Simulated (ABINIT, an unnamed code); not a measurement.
# GaP (F-43m): elastic constants by linear response

Wanted: the second derivatives of the energy of GaP (F-43m) by strain, field and displacement.

Method: DFT LDA, scalar-relativistic, plane waves, PseudoDojo norm-conserving pseudopotentials, in ABINIT 10.8.3.

**What experiment says.**

“Temperature dependence of the optical phonon reflection band in GaP” (2021, arxiv:2105.06662) quotes from earlier work for GaP, zinc blende (literature value (Refs. 34, 36)): static dielectric constant (static dielectric constant (paper prints symbol eps_inf but compares …) 11.147 [Literature value printed with the symbol eps_inf, but compared with the static constant …]; Raman mode (TO at Gamma) 367.3 cm⁻¹ at 300 K; infrared mode (TO at Gamma) 366.3 ± 0.3 cm⁻¹ at 300 K.

### Step 1. Set-up

The structure is cubic, space group F-43m (No. 216). Conventional cell: a = 5.450 Å, b = 5.450 Å, c = 5.450 Å, α = 90.00°, β = 90.00°, γ = 90.00°. Nearest to Ga lie 4 P at 2.36 Å. Nearest to P lie 4 Ga at 2.36 Å. Farther neighbours are not listed.

### Step 2. A probe with smearing

A first run with smearing and empty bands tells whether the crystal has a gap, which decides between fixed occupations and smearing later on.

Input file probe.abi:

```
# ground state
tolvrs 1.0d-08
prtden 1
prtwf 1

# basis, mesh and filling
ecut 49.0
ecutsm 3.0
ngkpt 6 6 6
nshiftk 1
shiftk 0.0 0.0 0.0
istwfk *1
occopt 7
tsmear 0.005
nband 15
nstep 100
diemac 9.0
prtebands 0
prtgsr 0
useylm 1

# cell and atoms
acell 7.283166076 7.283166076 7.283166076
rprim 
    -0.7071067812 0.0 0.7071067812
    0.0 0.7071067812 0.7071067812
    -0.7071067812 0.7071067812 0.0
ntypat 2
znucl 31 15
natom 2
typat 1 2
xred 
    0.0 0.0 0.0
    0.25 0.25 0.25
pp_dirpath "./pseudo"
pseudos "Ga.upf, P.upf"
```

Launch:

```sh
OMP_NUM_THREADS=1 mpirun -n 8 abinit probe.abi > probe.log
```

Numbers of over 12 decimals in the logs are rounded to 6 here.

probe.abo, the main output file:

```text
[banners, grids, parts of the stress and lines that vanish by symmetry left out]
- input  file    -> probe.abi
- output file    -> probe.abo
- root for input  files -> probei
[...]
Symmetries : space group F-4 3 m (#216); Bravais cF (face-center cubic)
[...]
mpw =        4500          nfft =      110592          nkpt =          16
[...]
== DATASET  1 ==================================================================
[...]
cutoff_energies: {ecut:  49.0, pawecutdg:  -1.0, }
[...]
ETOT  1  -82.409355628681    -8.241E+01 9.127E-01 4.900E+02
 ETOT  2  -83.296074525343    -8.867E-01 2.274E-02 5.544E+02
 ETOT  3  -83.344110912929    -4.804E-02 1.691E-02 4.555E+01
 ETOT  4  -83.348143373675    -4.032E-03 4.919E-03 1.479E+00
 ETOT  5  -83.348286129810    -1.428E-04 2.968E-03 3.006E-03
[...]
ETOT  9  -83.348286511534    -1.663E-10 5.124E-05 1.628E-08
 ETOT 10  -83.348286511540    -6.906E-12 5.952E-05 1.458E-10
 At SCF step   10       vres2   =  1.46E-10 < tolvrs=  1.00E-08 =>converged.
[...]
sigma(1 1)=  9.80522448E-05  sigma(3 2)=  0.00000000E+00
  sigma(2 2)=  9.80522448E-05  sigma(3 1)=  0.00000000E+00
  sigma(3 3)=  9.80522448E-05  sigma(2 1)=  0.00000000E+00
[...]
convergence: {deltae: -6.906E-12, res2:  1.458E-10, residm:  5.952E-05, diffor: null, }
etotal    :  -8.33482865E+01
[...]
sigma(1 1)=  9.80522448E-05  sigma(3 2)=  0.00000000E+00
  sigma(2 2)=  9.80522448E-05  sigma(3 1)=  0.00000000E+00
  sigma(3 3)=  9.80522448E-05  sigma(2 1)=  0.00000000E+00
[...]
- sigma(1 1)=  2.88479664E+00  sigma(3 2)=  0.00000000E+00
- sigma(2 2)=  2.88479664E+00  sigma(3 1)=  0.00000000E+00
- sigma(3 3)=  2.88479664E+00  sigma(2 1)=  0.00000000E+00
[...]
fcart      5.4250394702E-32  5.4250394702E-32  5.4250394702E-32
           strten      9.8052244824E-05  9.8052244824E-05  9.8052244824E-05
================================================================================

[key lines of the parts left out:]
pressure_GPa:  -2.8848E+00
```

It took 6.9 s on 8 MPI ranks of Arm Neoverse V1, shared host; 55 s of CPU time.

Numbers from this step:

```yaml
volume_per_atom: 20.24 Å³
pressure: -2.885 GPa
gap_on_the_k_mesh: 1.498 eV
```

A gap of 1.5 eV opens on this mesh, so the crystal is taken as an insulator.

### Step 3. Relaxation

The harmonic expansion needs vanishing forces, and a free crystal bears no stress, so cell and atoms are brought to rest. Stress is more sensitive to the basis than forces are: the last 3 Ha under the cutoff are smoothed with ecutsm.

Input file relax.abi:

```
# relaxation
ionmov 2
optcell 2
dilatmx 1.08
ntime 40
tolmxf 1.0d-05
tolvrs 1.0d-14
prtwf 0
prtden 0
chksymtnons 0

# basis, mesh and filling
ecut 49.0
ecutsm 3.0
ngkpt 8 8 8
nshiftk 1
shiftk 0.0 0.0 0.0
istwfk *1
occopt 1
nband 9
nstep 100
diemac 9.0
prtebands 0
prtgsr 0
useylm 1

# cell and atoms
acell 7.283166076 7.283166076 7.283166076
rprim 
    -0.7071067812 0.0 0.7071067812
    0.0 0.7071067812 0.7071067812
    -0.7071067812 0.7071067812 0.0
ntypat 2
znucl 31 15
natom 2
typat 1 2
xred 
    0.0 0.0 0.0
    0.25 0.25 0.25
pp_dirpath "./pseudo"
pseudos "Ga.upf, P.upf"
```

Launch:

```sh
OMP_NUM_THREADS=1 mpirun -n 8 abinit relax.abi > relax.log
```

relax.abo, the main output file:

```text
[banners, grids, parts of the stress and lines that vanish by symmetry left out]
- input  file    -> relax.abi
- output file    -> relax.abo
- root for input  files -> relaxi
[...]
Symmetries : space group F-4 3 m (#216); Bravais cF (face-center cubic)
[...]
mpw =        5693          nfft =      125000          nkpt =          29
[...]
== DATASET  1 ==================================================================
[...]
cutoff_energies: {ecut:  49.0, pawecutdg:  -1.0, }
[...]
ETOT  1  -75.956373440120    -7.596E+01 6.404E-01 2.547E+04
 ETOT  2  -79.505172752624    -3.549E+00 2.928E-01 4.829E+04
 ETOT  3  -82.777656520317    -3.272E+00 2.820E-02 7.289E+03
 ETOT  4  -83.029303265367    -2.516E-01 1.489E-03 4.111E+03
 ETOT  5  -83.202611722330    -1.733E-01 1.215E-03 1.862E+03
[...]
At SCF step   18       vres2   =  4.91E-15 < tolvrs=  1.00E-14 =>converged.
[...]
sigma(1 1)=  9.86341982E-05  sigma(3 2)=  0.00000000E+00
  sigma(2 2)=  9.86341982E-05  sigma(3 1)=  0.00000000E+00
  sigma(3 3)=  9.86341982E-05  sigma(2 1)=  0.00000000E+00
[...]
convergence: {deltae: -2.544E-12, res2:  4.913E-15, residm:  7.190E-13, diffor: null, }
etotal    :  -8.33488527E+01
[...]
ETOT  1  -83.347282718612    -8.335E+01 3.657E-06 2.882E+01
[...]
At SCF step   11       vres2   =  2.78E-15 < tolvrs=  1.00E-14 =>converged.
[...]
sigma(1 1)=  7.49323063E-05  sigma(3 2)=  0.00000000E+00
  sigma(2 2)=  7.49323063E-05  sigma(3 1)=  0.00000000E+00
  sigma(3 3)=  7.49323063E-05  sigma(2 1)=  0.00000000E+00
[...]
convergence: {deltae: -9.095E-13, res2:  2.779E-15, residm:  1.349E-17, diffor: null, }
etotal    :  -8.33490627E+01
[...]
ETOT  1  -83.333238420962    -8.333E+01 5.226E-02 2.652E+02
[...]
At SCF step   12       vres2   =  1.77E-17 < tolvrs=  1.00E-14 =>converged.
[...]
sigma(1 1)= -4.08275258E-06  sigma(3 2)=  0.00000000E+00
  sigma(2 2)= -4.08275258E-06  sigma(3 1)=  0.00000000E+00
  sigma(3 3)= -4.08275258E-06  sigma(2 1)=  0.00000000E+00
[...]
convergence: {deltae: -4.746E-12, res2:  1.774E-17, residm:  2.377E-18, diffor: null, }
etotal    :  -8.33493278E+01
[...]
ETOT  1  -83.349286275554    -8.335E+01 5.802E-09 6.940E-01
[...]
At SCF step   10       vres2   =  2.46E-15 < tolvrs=  1.00E-14 =>converged.
[...]
sigma(1 1)=  1.50280689E-07  sigma(3 2)=  0.00000000E+00
  sigma(2 2)=  1.50280689E-07  sigma(3 1)=  0.00000000E+00
  sigma(3 3)=  1.50280689E-07  sigma(2 1)=  0.00000000E+00
[...]
convergence: {deltae: -1.165E-12, res2:  2.465E-15, residm:  1.313E-18, diffor: null, }
etotal    :  -8.33493286E+01
[...]
ETOT  1  -83.349328510610    -8.335E+01 1.189E-10 8.755E-04
[...]
ETOT  7  -83.349328563942    -4.945E-12 5.243E-17 2.195E-13
 ETOT  8  -83.349328563937     5.528E-12 1.475E-18 8.218E-15
 At SCF step    8       vres2   =  8.22E-15 < tolvrs=  1.00E-14 =>converged.
[...]
sigma(1 1)=  2.84843317E-10  sigma(3 2)=  0.00000000E+00
  sigma(2 2)=  2.84843317E-10  sigma(3 1)=  0.00000000E+00
  sigma(3 3)=  2.84843317E-10  sigma(2 1)=  0.00000000E+00
[...]
convergence: {deltae:  5.528E-12, res2:  8.218E-15, residm:  1.475E-18, diffor: null, }
etotal    :  -8.33493286E+01
[...]
At Broyd/MD step   5, gradients are converged :
[...]
sigma(1 1)=  2.84843317E-10  sigma(3 2)=  0.00000000E+00
  sigma(2 2)=  2.84843317E-10  sigma(3 1)=  0.00000000E+00
  sigma(3 3)=  2.84843317E-10  sigma(2 1)=  0.00000000E+00
[...]
- sigma(1 1)=  8.38037973E-06  sigma(3 2)=  0.00000000E+00
- sigma(2 2)=  8.38037973E-06  sigma(3 1)=  0.00000000E+00
- sigma(3 3)=  8.38037973E-06  sigma(2 1)=  0.00000000E+00
[...]
fcart     -3.8741498396E-31 -2.5827665597E-31 -5.6820864314E-31
           strten      2.8484331734E-10  2.8484331734E-10  2.8484331734E-10
================================================================================

[key lines of the parts left out:]
pressure_GPa:  -8.3804E-06
Total energy (etotal) [Ha]= -8.33493285639366E+01
```

It took 44 s on 8 MPI ranks.

The steps of the relaxation:

```
step  energy less that of the first step (eV)  largest force (eV/Å)  volume (Å³)
   1                                   0.0000                0.0000        40.48
   2                                  -0.0057                0.0000        40.12
   3                                  -0.0129                0.0000        39.04
   4                                  -0.0129                0.0000        39.10
   5                                  -0.0129                0.0000        39.10
```

```
conventional cell, symmetrised  before  after  change
                         a (Å)   5.450  5.388  -1.2 %
                         b (Å)   5.450  5.388  -1.2 %
                         c (Å)   5.450  5.388  -1.2 %
              volume (Å³/atom)   20.24  19.55  -3.4 %
```

Final coordinates:

```xyz
2
Lattice="-2.6938 0.0000 2.6938 0.0000 2.6938 2.6938 -2.6938 2.6938 0.0000" Properties=species:S:1:pos:R:3 pbc="T T T"
Ga    0.0000    0.0000    0.0000
P    -1.3469    1.3469    1.3469
```

This step gave:

- volume per atom: 19.55 Å³
- pressure: -8.38e-6 GPa

The volume changes by -3.4 % in this run and stands -3.4 % from the first cell.

### Step 4. Ground state

The response is built on these wavefunctions, so the potential is converged far more tightly than an energy would need. The mesh is shifted off Γ, since shifted meshes converge sums over the zone faster. ecutsm smooths the kinetic energy at the cutoff, which the strain response needs since the basis changes with the cell.

Input file gs.abi:

```
# ground state
tolvrs 1.0d-16
prtden 1
prtwf 1

# basis, mesh and filling
ecut 49.0
ecutsm 3.0
ngkpt 6 6 6
nshiftk 4
shiftk 
    0.5 0.5 0.5
    0.5 0.0 0.0
    0.0 0.5 0.0
    0.0 0.0 0.5
istwfk *1
occopt 1
nband 9
nstep 100
diemac 9.0
prtebands 0
prtgsr 0
useylm 1

# cell and atoms
acell 7.199113594 7.199113594 7.199113594
rprim 
    -0.7071067812 0.0 0.7071067812
    0.0 0.7071067812 0.7071067812
    -0.7071067812 0.7071067812 0.0
ntypat 2
znucl 31 15
natom 2
typat 1 2
xred 
    0.0 0.0 0.0
    0.25 0.25 0.25
pp_dirpath "./pseudo"
pseudos "Ga.upf, P.upf"
```

Launch:

```sh
OMP_NUM_THREADS=1 mpirun -n 8 abinit gs.abi > gs.log
```

gs.abo, the main output file:

```text
[banners, grids, parts of the stress and lines that vanish by symmetry left out]
- input  file    -> gs.abi
- output file    -> gs.abo
- root for input  files -> gsi
[...]
Symmetries : space group F-4 3 m (#216); Bravais cF (face-center cubic)
[...]
mpw =        4344          nfft =      110592          nkpt =          28
[...]
== DATASET  1 ==================================================================
[...]
cutoff_energies: {ecut:  49.0, pawecutdg:  -1.0, }
[...]
ETOT  1  -76.221194738668    -7.622E+01 5.555E-01 2.173E+04
 ETOT  2  -79.737403499139    -3.516E+00 1.901E-01 4.084E+04
 ETOT  3  -82.808045514293    -3.071E+00 2.744E-02 6.238E+03
 ETOT  4  -83.041845292310    -2.338E-01 1.127E-03 3.578E+03
 ETOT  5  -83.210153993138    -1.683E-01 5.601E-04 1.602E+03
[...]
ETOT 17  -83.349430958740     1.421E-12 3.311E-16 2.870E-15
 ETOT 18  -83.349430958740    -4.690E-13 1.863E-17 1.409E-17
 At SCF step   18       vres2   =  1.41E-17 < tolvrs=  1.00E-16 =>converged.
[...]
sigma(1 1)= -1.47803807E-07  sigma(3 2)=  0.00000000E+00
  sigma(2 2)= -1.47803807E-07  sigma(3 1)=  0.00000000E+00
  sigma(3 3)= -1.47803807E-07  sigma(2 1)=  0.00000000E+00
[...]
convergence: {deltae: -4.690E-13, res2:  1.409E-17, residm:  1.863E-17, diffor: null, }
etotal    :  -8.33494310E+01
[...]
sigma(1 1)= -1.47803807E-07  sigma(3 2)=  0.00000000E+00
  sigma(2 2)= -1.47803807E-07  sigma(3 1)=  0.00000000E+00
  sigma(3 3)= -1.47803807E-07  sigma(2 1)=  0.00000000E+00
[...]
- sigma(1 1)= -4.34853814E-03  sigma(3 2)=  0.00000000E+00
- sigma(2 2)= -4.34853814E-03  sigma(3 1)=  0.00000000E+00
- sigma(3 3)= -4.34853814E-03  sigma(2 1)=  0.00000000E+00
[...]
fcart     -0.0000000000E+00 -0.0000000000E+00 -0.0000000000E+00
           strten     -1.4780380733E-07 -1.4780380733E-07 -1.4780380733E-07
================================================================================

[key lines of the parts left out:]
pressure_GPa:   4.3485E-03
```

Run time: 11 s. Hardware: 8 MPI ranks.

Numbers from this step:

- pressure: 0.004349 GPa

The cell stands at 0.0043 GPa, close enough for phonons.

### Step 5. Empty bands

Empty bands on the ground state's density check that the gap assumed so far is there in this cell.

Input file gap.abi:

```
# empty bands on the ground state's density
iscf -2
getden_filepath "gso_DEN"
tolwfr 1.0d-12
nbdbuf 2
prtwf 0

# basis, mesh and filling
ecut 49.0
ecutsm 3.0
ngkpt 12 12 12
nshiftk 1
shiftk 0.0 0.0 0.0
istwfk *1
occopt 1
nband 13
nstep 100
diemac 9.0
prtebands 0
prtgsr 0
useylm 1

# cell and atoms
acell 7.199113594 7.199113594 7.199113594
rprim 
    -0.7071067812 0.0 0.7071067812
    0.0 0.7071067812 0.7071067812
    -0.7071067812 0.7071067812 0.0
ntypat 2
znucl 31 15
natom 2
typat 1 2
xred 
    0.0 0.0 0.0
    0.25 0.25 0.25
pp_dirpath "./pseudo"
pseudos "Ga.upf, P.upf"
```

Launch:

```sh
OMP_NUM_THREADS=1 mpirun -n 8 abinit gap.abi > gap.log
```

gap.abo, the main output file:

```text
[banners, grids, parts of the stress and lines that vanish by symmetry left out]
- input  file    -> gap.abi
- output file    -> gap.abo
- root for input  files -> gapi
[...]
Symmetries : space group F-4 3 m (#216); Bravais cF (face-center cubic)
[...]
mpw =        4348          nfft =      110592          nkpt =          72
[...]
== DATASET  1 ==================================================================
[...]
cutoff_energies: {ecut:  49.0, pawecutdg:  -1.0, }
[...]
-outvars: echo values of variables after computation
            acell      7.1991135940E+00  7.1991135940E+00  7.1991135940E+00 Bohr
================================================================================
```

Wall time 12 s (8 MPI ranks); 98 s of CPU time.

This step gave:

```
gap on the k-mesh : 1.393 eV
```

In this cell the gap on the mesh is 1.4 eV, indirect (smallest direct 1.9 eV), so fixed occupations hold.

(Part 1 of 4 ends here.)

[Host names and launcher messages were left out of these logs when they were recorded.]

[Logs are printed without paths, hosts, clocks, repeated set-up lines and the standing remarks that a program may print on its own settings, such as how far it seeks lower states.]

[Hosts, paths, dates, database ids (printed as entryN), source tags and the programs' standing remarks are cut or masked in the printed files.]
